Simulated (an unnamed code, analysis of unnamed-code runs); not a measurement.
# Charge state −1 of Al_S in Al2ZnS4 (Fd-3m)

Aim: the structure, spin and electronic states of Al_S in Al2ZnS4 (Fd-3m) with charge −1. The model is a cell of 56 host atoms with 1 S taken out and 1 Al put in.

Main program and level: unnamed code; plane-wave PAW DFT, PBEsol; relaxation and single points of a defect supercell at fixed charge in a uniform background.

## 1. The structure

The cell holds 56 atoms: 17 Al, 8 Zn and 31 S. Cell: a = 9.974 Å, b = 9.974 Å, c = 9.974 Å, α = 90.0°, β = 90.0°, γ = 90.0°. It derives from Al2ZnS4 (space group Fd-3m). Nearest the centre at fractional (0.384, 0.616, 0.616): Al26 at 0.00 Å, Zn18 at 2.32 Å, Al12 at 2.41 Å, Al1 at 2.41 Å, Al6 at 2.41 Å, S56 at 3.27 Å, S51 at 3.27 Å, S33 at 3.27 Å. The cell carries charge −1.

The host's dielectric constants go in as inputs: 6.54 for the electrons alone, 11.03 with the ions, from a response run on this crystal (DFPT, PBEsol) at that run's own cell.

The cell's shortest repeat is 10.0 Å.

## 2. Relaxation, PBEsol

Each atom starts 0.05 Å or so off its site in a random direction: a symmetric start keeps its symmetry, and would miss off-centre moves and Jahn–Teller distortions. Forces are taken at the zone centre alone. The cell holds 1 electron more than the neutral one, with a uniform background that keeps it neutral on the whole.

Input file qm1.relax_smeared/input.yaml:

```yaml
crystal:
  lattice:
    - [9.97351626, 0.0, 0.0]
    - [0.0, 9.97351626, 0.0]
    - [0.0, 0.0, 9.97351626]
  atoms:
    - { symbol: Al, position: [0.375, 0.375, 0.625] }
    - { symbol: Al, position: [0.375, 0.875, 0.125] }
    - { symbol: Al, position: [0.875, 0.375, 0.125] }
    - { symbol: Al, position: [0.875, 0.875, 0.625] }
    - { symbol: Al, position: [0.375, 0.125, 0.875] }
    - { symbol: Al, position: [0.375, 0.625, 0.375] }
    - { symbol: Al, position: [0.875, 0.125, 0.375] }
    - { symbol: Al, position: [0.875, 0.625, 0.875] }
    - { symbol: Al, position: [0.125, 0.125, 0.625] }
    - { symbol: Al, position: [0.125, 0.625, 0.125] }
    - { symbol: Al, position: [0.625, 0.125, 0.125] }
    - { symbol: Al, position: [0.625, 0.625, 0.625] }
    - { symbol: Al, position: [0.125, 0.375, 0.875] }
    - { symbol: Al, position: [0.125, 0.875, 0.375] }
    - { symbol: Al, position: [0.625, 0.375, 0.375] }
    - { symbol: Al, position: [0.625, 0.875, 0.875] }
    - { symbol: Zn, position: [0.25, 0.25, 0.25] }
    - { symbol: Zn, position: [0.25, 0.75, 0.75] }
    - { symbol: Zn, position: [0.75, 0.25, 0.75] }
    - { symbol: Zn, position: [0.75, 0.75, 0.25] }
    - { symbol: Zn, position: [0.0, 0.0, 0.0] }
    - { symbol: Zn, position: [0.0, 0.5, 0.5] }
    - { symbol: Zn, position: [0.5, 0.0, 0.5] }
    - { symbol: Zn, position: [0.5, 0.5, 0.0] }
    - { symbol: S, position: [0.38407402, 0.11592598, 0.11592598] }
    - { symbol: Al, position: [0.38407402, 0.61592598, 0.61592598] }
    - { symbol: S, position: [0.88407402, 0.11592598, 0.61592598] }
    - { symbol: S, position: [0.88407402, 0.61592598, 0.11592598] }
    - { symbol: S, position: [0.36592598, 0.36592598, 0.86592598] }
    - { symbol: S, position: [0.36592598, 0.86592598, 0.36592598] }
    - { symbol: S, position: [0.86592598, 0.36592598, 0.36592598] }
    - { symbol: S, position: [0.86592598, 0.86592598, 0.86592598] }
    - { symbol: S, position: [0.38407402, 0.38407402, 0.38407402] }
    - { symbol: S, position: [0.38407402, 0.88407402, 0.88407402] }
    - { symbol: S, position: [0.88407402, 0.38407402, 0.88407402] }
    - { symbol: S, position: [0.88407402, 0.88407402, 0.38407402] }
    - { symbol: S, position: [0.36592598, 0.13407402, 0.63407402] }
    - { symbol: S, position: [0.36592598, 0.63407402, 0.13407402] }
    - { symbol: S, position: [0.86592598, 0.13407402, 0.13407402] }
    - { symbol: S, position: [0.86592598, 0.63407402, 0.63407402] }
    - { symbol: S, position: [0.13407402, 0.36592598, 0.63407402] }
    - { symbol: S, position: [0.13407402, 0.86592598, 0.13407402] }
    - { symbol: S, position: [0.63407402, 0.36592598, 0.13407402] }
    - { symbol: S, position: [0.63407402, 0.86592598, 0.63407402] }
    - { symbol: S, position: [0.13407402, 0.13407402, 0.86592598] }
    - { symbol: S, position: [0.13407402, 0.63407402, 0.36592598] }
    - { symbol: S, position: [0.63407402, 0.13407402, 0.36592598] }
    - { symbol: S, position: [0.63407402, 0.63407402, 0.86592598] }
    - { symbol: S, position: [0.11592598, 0.38407402, 0.11592598] }
    - { symbol: S, position: [0.11592598, 0.88407402, 0.61592598] }
    - { symbol: S, position: [0.61592598, 0.38407402, 0.61592598] }
    - { symbol: S, position: [0.61592598, 0.88407402, 0.11592598] }
    - { symbol: S, position: [0.11592598, 0.11592598, 0.38407402] }
    - { symbol: S, position: [0.11592598, 0.61592598, 0.88407402] }
    - { symbol: S, position: [0.61592598, 0.11592598, 0.88407402] }
    - { symbol: S, position: [0.61592598, 0.61592598, 0.38407402] }
  host:
    repeats: [1, 1, 1]
    atoms:
      - { symbol: Al, position: [0.375, 0.375, 0.625] }
      - { symbol: Al, position: [0.375, 0.875, 0.125] }
      # ... 54 more atoms of the perfect host
total_charge: -1
basis:
  ecutwfc: 420
  xc_grid: 2
hamiltonian:
  xc: pbesol
  pseudopotentials: { kind: paw, paw: { folder: soft_1 }, xc_functional: pbe }
kpoints:
  mp_grid: { grid: [1, 1, 1] }
scf:
  occupations: { method: fermi_dirac, width: 0.01 }
  max_iter: 100
output:
  forces: true
  charged_corrections:
    epsilon: 6.54
    static_epsilon: 11.03
    defect_position: [0.384074, 0.615926, 0.615926]
relax:
  f_tol: 0.01
  max_steps: 80
  random_displacement: { amplitude: 0.05, seed: 661 }
checkpoint:
  write: "../qm1.relax_smeared.run"
  compress: false
  write_wavefunctions: true
  write_every: 100000
```

Run with:

```sh
$ dft run input.yaml --threads 4 --pin off --max-ram 7536MiB --backend cpu --events-out ev --progress --plain --runs-dir out
```

Numbers of over 12 decimals in the logs are rounded to 6 here.

Output:

```text
[... repeated set-up lines and file paths are left out, and long positions are rounded to six places ...]
Engine: dft, aarch64-unknown-linux-gnu
Pseudopotentials: kind: paw
Pseudopotential: Al, paw, valence charge 3, recommended cutoff 420 eV (normal), soft_1/Al.paw
Pseudopotential: Zn, paw, valence charge 12, recommended cutoff 420 eV (normal), soft_1/Zn.paw
Pseudopotential: S, paw, valence charge 6, recommended cutoff 420 eV (normal), soft_1/S.paw
Functional definition: PBEsol
  exchange = pbesol_x
  correlation = pbesol_c
Crystal: 56 atoms, lattice volume = 992.076 Å³
Basis set: ecut = 420 eV, 19381 PW (Γ), exchange–correlation on 144×144×144 points (8 copies of the dense FFT grid, shifted against one another)
Bands: 223, of which v1, the nominal top of the filled ones, is band 167 counted from 1 (166 counted from 0)
Symmetry: 1 space group operations
k-points: 1
Non-local potential: Al, projectors of the file, l = 0: 2, l = 1: 2, l = 2: 1
Non-local potential: Zn, projectors of the file, l = 0: 2, l = 1: 2, l = 2: 3, l = 3: 1
Non-local potential: S, projectors of the file, l = 0: 2, l = 1: 2, l = 2: 1
PAW form: soft (Blöchl's): semilocal exchange-correlation on the pseudo side does not see the compensation charge
PAW frozen core: Al, regenerated for the run's functional, and the local potential with it (the file was generated under x = pbe(κ = 0.804, μ = 0.219515), c = pbe(β = 0.066725))
PAW frozen core: Zn, regenerated for the run's functional, and the local potential with it (the file was generated under x = pbe(κ = 0.804, μ = 0.219515), c = pbe(β = 0.066725))
PAW frozen core: S, regenerated for the run's functional, and the local potential with it (the file was generated under x = pbe(κ = 0.804, μ = 0.219515), c = pbe(β = 0.066725))
PAW one-centre angular grid: Al, 110 points (default); XC on 64 Gauss nodes
PAW one-centre angular grid: Zn, 590 points (default); XC on 64 Gauss nodes
PAW one-centre angular grid: S, 110 points (default); XC on 64 Gauss nodes
Initial density: superposition of atomic densities (chi_scale 0.1, normalization cell, long waves kept (reshape's long-wave potential 0.24 eV rms))
Initial wavefunctions: pseudopotential atomic-orbital guess
Functional: x = pbesol(κ = 0.804, μ = 0.123457), c = pbesol(β = 0.046)
SCF iter   1: F=—  HF=-62646.170530 eV  |F-HF|=—  |Δ(HF+E_count)|=         —  Δρ=4.50e-2  dr2=2.85e1  ethr=3.10e-3  ⟨swp⟩=11.0  Hψ=1388  notcnv=0  defer=13
preconditioner: auto → Resta (q_TF=auto, 2.276 Å⁻¹)  ε∞=5.0  [insulator: Δε(μ)=0.042 eV  Ē_g=10.798 eV  σ=0.010 eV  W_gap=0.78  n_scr=202 (ndim 8)  ℏωp=21.5 eV  f_vac=0.000  D(μ)=39.37/eV (n_scr^D=340)  ε∞_Penn≈5.0]
SCF iter   2: F=—  HF=-62640.662200 eV  |F-HF|=—  |Δ(HF+E_count)|=    5.51e0  Δρ=2.20e-2  dr2=7.74e0  ethr=3.10e-3  ⟨swp⟩=3.0  Hψ=398  notcnv=0  defer=50
SCF iter   3: F=—  HF=-62639.655392 eV  |F-HF|=—  |Δ(HF+E_count)|=    1.01e0  Δρ=1.55e-2  dr2=3.69e0  ethr=2.32e-3  ⟨swp⟩=3.0  Hψ=402  notcnv=0  defer=50
SCF iter   4: F=—  HF=-62638.968342 eV  |F-HF|=—  |Δ(HF+E_count)|=   6.87e-1  Δρ=8.18e-3  dr2=1.42e0  ethr=1.10e-3  ⟨swp⟩=2.0  Hψ=381  notcnv=0  defer=50
SCF iter   5: F=—  HF=-62638.909624 eV  |F-HF|=—  |Δ(HF+E_count)|=   5.87e-2  Δρ=6.14e-3  dr2=8.52e-1  ethr=4.26e-4  ⟨swp⟩=2.0  Hψ=180  notcnv=0  defer=50
SCF iter   6: F=—  HF=-62638.857030 eV  |F-HF|=—  |Δ(HF+E_count)|=   5.26e-2  Δρ=3.85e-3  dr2=3.18e-1  ethr=2.55e-4  ⟨swp⟩=1.0  Hψ=257  notcnv=0  defer=50
SCF iter   7: F=—  HF=-62638.845920 eV  |F-HF|=—  |Δ(HF+E_count)|=   1.11e-2  Δρ=3.43e-3  dr2=2.59e-1  ethr=9.52e-5  ⟨swp⟩=2.0  Hψ=175  notcnv=0  defer=51
SCF iter   8: F=—  HF=-62638.850425 eV  |F-HF|=—  |Δ(HF+E_count)|=   4.51e-3  Δρ=4.17e-3  dr2=4.11e-1  ethr=7.77e-5  ⟨swp⟩=2.0  Hψ=173  notcnv=0  defer=51
SCF iter   9: F=—  HF=-62638.837115 eV  |F-HF|=—  |Δ(HF+E_count)|=   1.33e-2  Δρ=1.02e-3  dr2=2.57e-2  ethr=7.77e-5  ⟨swp⟩=1.0  Hψ=172  notcnv=0  defer=51
SCF iter  10: F=—  HF=-62638.836842 eV  |F-HF|=—  |Δ(HF+E_count)|=   2.73e-4  Δρ=6.54e-4  dr2=9.45e-3  ethr=7.69e-6  ⟨swp⟩=2.0  Hψ=173  notcnv=0  defer=51
SCF iter  11: F=—  HF=-62638.837385 eV  |F-HF|=—  |Δ(HF+E_count)|=   5.43e-4  Δρ=1.04e-3  dr2=2.61e-2  ethr=2.83e-6  ⟨swp⟩=2.0  Hψ=175  notcnv=0  defer=51  recentre
SCF iter  12: F=—  HF=-62638.836714 eV  |F-HF|=—  |Δ(HF+E_count)|=   6.72e-4  Δρ=2.34e-4  dr2=1.27e-3  ethr=2.83e-6  ⟨swp⟩=2.0  Hψ=174  notcnv=0  defer=51
SCF iter  13: F=—  HF=-62638.837770 eV  |F-HF|=—  |Δ(HF+E_count)|=   1.06e-3  Δρ=1.49e-4  dr2=5.08e-4  ethr=3.80e-7  ⟨swp⟩=2.0  Hψ=173  notcnv=0  defer=51
SCF iter  14: F=—  HF=-62638.837758 eV  |F-HF|=—  |Δ(HF+E_count)|=   1.20e-5  Δρ=3.82e-5  dr2=2.95e-5  ethr=1.52e-7  ⟨swp⟩=1.0  Hψ=172  notcnv=0  defer=51
SCF iter  15: F=—  HF=-62638.837755 eV  |F-HF|=—  |Δ(HF+E_count)|=   2.78e-6  Δρ=1.35e-5  dr2=3.73e-6  ethr=8.83e-9  ⟨swp⟩=2.0  Hψ=271  notcnv=0  defer=51
SCF iter  16: F=-62638.837755 eV  HF=-62638.837755 eV  |F-HF|=1.85e-7  |Δ(HF+E_count)|=   2.10e-7  Δρ=6.34e-6  dr2=2.85e-7  ethr=7.49e-10  ⟨swp⟩=4.0  Hψ=700  notcnv=0
SCF 1 converged in 16 iterations: F = -62638.837755 eV  dr2 = 2.85e-7
  greatest PAW one-centre occupation: 0.984 electrons in one spin orbital (limit 2), on the Zn atom at site 22 (counted from 0), in its partial waves of l = 2
relax step   1: F+E_penalty+E_count = -62638.83775476 eV  Δ(F+E_penalty+E_count) = +0.000e0 eV  max|allowed force component| = 1.843e0 eV/Å  Δτ_max = 0.0000 Å  (16 SCF iters, dr2 threshold 2.50e-6 eV, accepted)
[... the SCF cycles and remarks between the steps are left out from here to the last step ...]
relax step   2: F+E_penalty+E_count = -62640.08886430 eV  Δ(F+E_penalty+E_count) = -1.251e0 eV  max|allowed force component| = 7.566e-1 eV/Å  Δτ_max = 0.1620 Å  (10 SCF iters, dr2 threshold 1.00e-4 eV, accepted)
relax step   3: F+E_penalty+E_count = -62640.52483127 eV  Δ(F+E_penalty+E_count) = -4.360e-1 eV  max|allowed force component| = 2.909e-1 eV/Å  Δτ_max = 0.2000 Å  (7 SCF iters, dr2 threshold 3.58e-5 eV, accepted)
relax step   4: F+E_penalty+E_count = -62640.61519613 eV  Δ(F+E_penalty+E_count) = -9.036e-2 eV  max|allowed force component| = 2.141e-1 eV/Å  Δτ_max = 0.2000 Å  (6 SCF iters, dr2 threshold 1.25e-5 eV, accepted)
relax step   5: F+E_penalty+E_count = -62640.65080912 eV  Δ(F+E_penalty+E_count) = -3.561e-2 eV  max|allowed force component| = 2.182e-1 eV/Å  Δτ_max = 0.0453 Å  (6 SCF iters, dr2 threshold 6.78e-6 eV, accepted)
relax step   6: F+E_penalty+E_count = -62640.64898015 eV  Δ(F+E_penalty+E_count) = +1.829e-3 eV  max|allowed force component| = 3.488e-1 eV/Å  Δτ_max = 0.1790 Å  (6 SCF iters, dr2 threshold 2.58e-5 eV, rejected (line search))
relax step   7: F+E_penalty+E_count = -62640.67664997 eV  Δ(F+E_penalty+E_count) = -2.584e-2 eV  max|allowed force component| = 9.221e-2 eV/Å  Δτ_max = 0.0864 Å  (9 SCF iters, accepted)
relax step   8: F+E_penalty+E_count = -62640.69724824 eV  Δ(F+E_penalty+E_count) = -2.060e-2 eV  max|allowed force component| = 1.337e-1 eV/Å  Δτ_max = 0.0976 Å  (7 SCF iters, dr2 threshold 1.52e-6 eV, accepted)
relax step   9: F+E_penalty+E_count = -62640.72604153 eV  Δ(F+E_penalty+E_count) = -2.879e-2 eV  max|allowed force component| = 1.401e-1 eV/Å  Δτ_max = 0.1442 Å  (7 SCF iters, dr2 threshold 3.19e-6 eV, accepted)
relax step  10: F+E_penalty+E_count = -62640.76608165 eV  Δ(F+E_penalty+E_count) = -4.004e-2 eV  max|allowed force component| = 1.067e-1 eV/Å  Δτ_max = 0.1950 Å  (6 SCF iters, dr2 threshold 1.96e-5 eV, accepted)
relax step  11: F+E_penalty+E_count = -62640.79386566 eV  Δ(F+E_penalty+E_count) = -2.778e-2 eV  max|allowed force component| = 1.329e-1 eV/Å  Δτ_max = 0.1952 Å  (6 SCF iters, dr2 threshold 6.61e-6 eV, accepted)
relax step  12: F+E_penalty+E_count = -62640.80039227 eV  Δ(F+E_penalty+E_count) = -6.527e-3 eV  max|allowed force component| = 1.265e-1 eV/Å  Δτ_max = 0.1391 Å  (6 SCF iters, dr2 threshold 1.03e-5 eV, accepted)
relax step  13: F+E_penalty+E_count = -62640.66719663 eV  Δ(F+E_penalty+E_count) = +1.332e-1 eV  max|allowed force component| = 4.536e-1 eV/Å  Δτ_max = 0.1887 Å  (7 SCF iters, dr2 threshold 1.45e-5 eV, rejected (line search))
relax step  14: F+E_penalty+E_count = -62640.82274049 eV  Δ(F+E_penalty+E_count) = -2.235e-2 eV  max|allowed force component| = 9.060e-2 eV/Å  Δτ_max = 0.0642 Å  (9 SCF iters, accepted)
relax step  15: F+E_penalty+E_count = -62640.81507362 eV  Δ(F+E_penalty+E_count) = +7.667e-3 eV  max|allowed force component| = 1.447e-1 eV/Å  Δτ_max = 0.0613 Å  (6 SCF iters, dr2 threshold 4.21e-6 eV, rejected (line search))
relax step  16: F+E_penalty+E_count = -62640.82728335 eV  Δ(F+E_penalty+E_count) = -4.543e-3 eV  max|allowed force component| = 3.486e-2 eV/Å  Δτ_max = 0.0265 Å  (8 SCF iters, accepted)
relax step  17: F+E_penalty+E_count = -62640.82775550 eV  Δ(F+E_penalty+E_count) = -4.721e-4 eV  max|allowed force component| = 1.612e-2 eV/Å  Δτ_max = 0.0060 Å  (6 SCF iters, dr2 threshold 1.80e-7 eV, accepted)
relax step  18: F+E_penalty+E_count = -62640.82772701 eV  Δ(F+E_penalty+E_count) = +2.849e-5 eV  max|allowed force component| = 1.657e-2 eV/Å  Δτ_max = 0.0083 Å  (5 SCF iters, rejected (line search))
relax step  19: F+E_penalty+E_count = -62640.82775550 eV  Δ(F+E_penalty+E_count) = -3.289e-9 eV  max|allowed force component| = 1.614e-2 eV/Å  Δτ_max = 0.0000 Å  (6 SCF iters, accepted)
relax step  20: F+E_penalty+E_count = -62640.82772721 eV  Δ(F+E_penalty+E_count) = +2.829e-5 eV  max|allowed force component| = 1.657e-2 eV/Å  Δτ_max = 0.0083 Å  (5 SCF iters, rejected (line search))
SCF iter   1: F=—  HF=-62640.827000 eV  |F-HF|=—  |Δ(HF+E_count)|=         —  Δρ=1.26e-4  dr2=1.05e-4  ethr=2.69e-7  ⟨swp⟩=5.0  Hψ=622  notcnv=0  defer=49
SCF iter   2: F=—  HF=-62640.826989 eV  |F-HF|=—  |Δ(HF+E_count)|=   1.09e-5  Δρ=6.83e-5  dr2=2.81e-5  ethr=3.16e-8  ⟨swp⟩=2.0  Hψ=275  notcnv=0  defer=49
SCF iter   3: F=—  HF=-62640.827910 eV  |F-HF|=—  |Δ(HF+E_count)|=   9.21e-4  Δρ=3.14e-5  dr2=5.54e-6  ethr=8.42e-9  ⟨swp⟩=2.0  Hψ=310  notcnv=0  defer=49
SCF iter   4: F=—  HF=-62640.827907 eV  |F-HF|=—  |Δ(HF+E_count)|=   2.50e-6  Δρ=7.67e-6  dr2=5.02e-7  ethr=1.66e-9  ⟨swp⟩=2.0  Hψ=309  notcnv=0  defer=49
SCF iter   5: F=-62640.827907 eV  HF=-62640.827907 eV  |F-HF|=1.24e-8  |Δ(HF+E_count)|=   6.51e-8  Δρ=1.66e-6  dr2=2.94e-8  ethr=2.99e-11  ⟨swp⟩=5.0  Hψ=826  notcnv=0
SCF 21 converged in 5 iterations: F = -62640.827907 eV  dr2 = 2.94e-8
relax step  21: F+E_penalty+E_count = -62640.82790707 eV  Δ(F+E_penalty+E_count) = -1.516e-4 eV  max|allowed force component| = 7.718e-3 eV/Å  Δτ_max = 0.0040 Å  (5 SCF iters, accepted)
NSCF: frozen V_eff on 1 k-points
the band table was solved once a step of the walk had ended and its energy, with any forces and stress, was formed, with the checks that follow a solve (1122 applications of the Hamiltonian). They found nothing against the state; [...]
SCF converged after 5 iterations
Free energy (F): -62640.827907 eV
Harris-Foulkes:  -62640.827907 eV  (|F-HF|=1.24e-8)
Internal energy: -62640.827907 eV  (E = F + TS)
E sigma→0 (E₀):  -62640.827907 eV
Fermi energy:    8.351662 eV
--- Per-component energies (eV) ---
  E_band       = 313.875167
  E_kinetic    = 4936.709945
  E_local      = -22384.390793  (includes V_loc(G=0)·N_el)
  E_nonlocal   = 7801.305624
  E_hartree    = 8601.425318
  E_xc         = -4031.385750
  E_vxc        = -3529.806186  (∫ρ·V_xc dr)
  E_paw        = -41002.275151  (= ΣΔE_a)
  E_vpaw       = -3712.797467  (= ΣTr[D̂ρ^β])
  E_aug_tail   = -0.002009  (compensation charges beyond the density's cutoff)
  E_ewald      = -16570.839733
  E_core_change = 8.624641  (= ΣΔE_core)
  E_smearing   = -0.000000  (= −TS)
  E_closure    = 0.000000  (closes the sum)
  E_deformation_potential = -13.398293  (in the stress; not in F)
  Σ components = -62640.827907   (vs F -62640.827907, Δ=0.00e0)
--- Forces (eV/Å), atoms counted from 1 ---
  atom   1  Al     0.00067569     0.00174263    -0.00023735
  atom   2  Al    -0.00078313     0.00106010     0.00209399
  [... 3 atoms left out ...]
  atom   6  Al    -0.00112481     0.00140435     0.00187832
  [... 5 atoms left out ...]
  atom  12  Al    -0.00039993     0.00028580     0.00415228
  [... 5 atoms left out ...]
  atom  18  Zn    -0.00279805     0.00382220     0.00350779
  [... 7 atoms left out ...]
  atom  26  Al     0.00050877    -0.00771802    -0.00289349
  [... 6 atoms left out ...]
  atom  33  S      0.00160330     0.00058547     0.00026714
  [... 10 atoms left out ...]
  atom  44  S      0.00105990     0.00260736    -0.00214486
  [... 3 atoms left out ...]
  atom  48  S      0.00064225    -0.00049071    -0.00030134
  [... 2 atoms left out ...]
  atom  51  S     -0.00051557     0.00018655    -0.00149336
  [... 4 atoms left out ...]
  atom  56  S     -0.00081366     0.00047250     0.00078425
  max |Σ_I F_I| component: 1.31e-5 eV/Å
--- Charged-cell corrections in eV (Makov–Payne, q = -1.000 e, ε = 11.030) ---
  F (periodic)     = -62640.827907  (uncorrected; the corrections below are reported, never added to it)
  E_corr1          = +0.185696  (monopole, q²α_M/2εL)
  F Makov-Payne    = -62640.642211  (F + E_corr1; no measured alignment; for a localised charge, not one spread in a band: unchecked)
  no potential alignment in this run, which stands beside a crystal: run the host's input off dft write-host-input, and read the two finished runs by dft place-levels (neither reads a slab, a wire or a sheet, whose cell leaves a vacuum)
--- Band table (eV) ---
  k-point 0: bands = ["-7.7372", "-7.0318", "-7.0037", "-6.9430", [... 215 left out ...] "13.4140", "13.4556", "13.4787", "13.5010"]
--- Relaxed structure (21 steps of the walk, 16 accepted, 0 SCFs on fresh bases) ---
  F+E_penalty+E_count = -62640.82790707 eV   max|allowed force component| = 7.718e-3 eV/Å
  atoms:
    - { symbol: Al, position: [0.373369, 0.351679, 0.626657] }
    - { symbol: Al, position: [0.377768, 0.877253, 0.137748] }
    [... 3 atoms left out ...]
    - { symbol: Al, position: [0.373971, 0.595920, 0.362109] }
    [... 5 atoms left out ...]
    - { symbol: Al, position: [0.637939, 0.596069, 0.625839] }
    [... 5 atoms left out ...]
    - { symbol: Zn, position: [0.254668, 0.760429, 0.745331] }
    [... 7 atoms left out ...]
    - { symbol: Al, position: [0.425392, 0.723641, 0.574692] }
    [... 6 atoms left out ...]
    - { symbol: S, position: [0.385426, 0.364796, 0.389781] }
    [... 10 atoms left out ...]
    - { symbol: S, position: [0.617890, 0.878558, 0.635146] }
    [... 3 atoms left out ...]
    - { symbol: S, position: [0.634282, 0.634851, 0.872054] }
    [... 2 atoms left out ...]
    - { symbol: S, position: [0.610232, 0.364931, 0.614569] }
    [... 4 atoms left out ...]
    - { symbol: S, position: [0.627518, 0.606106, 0.372379] }
```

Wall time 1.7 min (4 threads of Arm Neoverse V1, shared host); peak memory 1.1 GiB.

Relaxation path:

```tsv
step	energy less that of the first step (eV)	largest force component (eV/Å)
1	0.0000	1.8435
2	-1.2511	0.7566
3	-1.6871	0.2909
4	-1.7774	0.2141
5	-1.8131	0.2182
6	-1.8112	0.3488
7	-1.8389	0.0922
8	-1.8595	0.1337
9	-1.8883	0.1401
10	-1.9283	0.1067
11	-1.9561	0.1329
12	-1.9626	0.1265
13	-1.8294	0.4536
14	-1.9850	0.0906
15	-1.9773	0.1447
16	-1.9895	0.0349
17	-1.9900	0.0161
18	-1.9900	0.0166
19	-1.9900	0.0161
20	-1.9900	0.0166
21	-1.9902	0.0077
```

Relaxation steps 6, 13, 15, 18, 20 were tried and not accepted.

The atoms that moved most (Å, from the sites as typed, ahead of the random displacement, the mean shift of all atoms taken out):

```tsv
atom	dx	dy	dz	length
Al26	0.410	1.070	-0.409	1.216
Al6	-0.013	-0.294	-0.126	0.321
Al12	0.126	-0.293	0.011	0.319
Zn23	0.010	0.267	-0.014	0.267
Al1	-0.019	-0.237	0.019	0.238
S33	0.011	-0.197	0.059	0.206
S44	-0.164	0.122	0.013	0.205
S51	-0.059	-0.195	-0.011	0.204
```

The largest force component ends at 0.0077 eV/Å, within the tolerance of 0.01 eV/Å. The energy fell by 1.99 eV, counted from the randomly displaced start.

Neighbours of Al26 at the end:

```tsv
atom	distance (Å)
Zn18	2.435
Al12	2.524
Al6	2.526
S30	2.534
S44	2.537
S56	3.084
Zn23	3.212
S34	3.652
S50	3.653
```

(Continued in part 2 of 2.)

[Logs are printed without paths, hosts, clocks, repeated set-up lines and the standing remarks that a program may print on its own settings, such as how far it seeks lower states.]

[Hosts, paths, dates, database ids (printed as entryN), source tags and the programs' standing remarks are cut or masked in the printed files.]

[A defect's name tells the site on which it was built; relaxed atoms can leave that site.]

[For some hosts the program warned that the k-mesh of the response run may be too coarse for force constants and the static dielectric constant; such warnings are not shown here.]
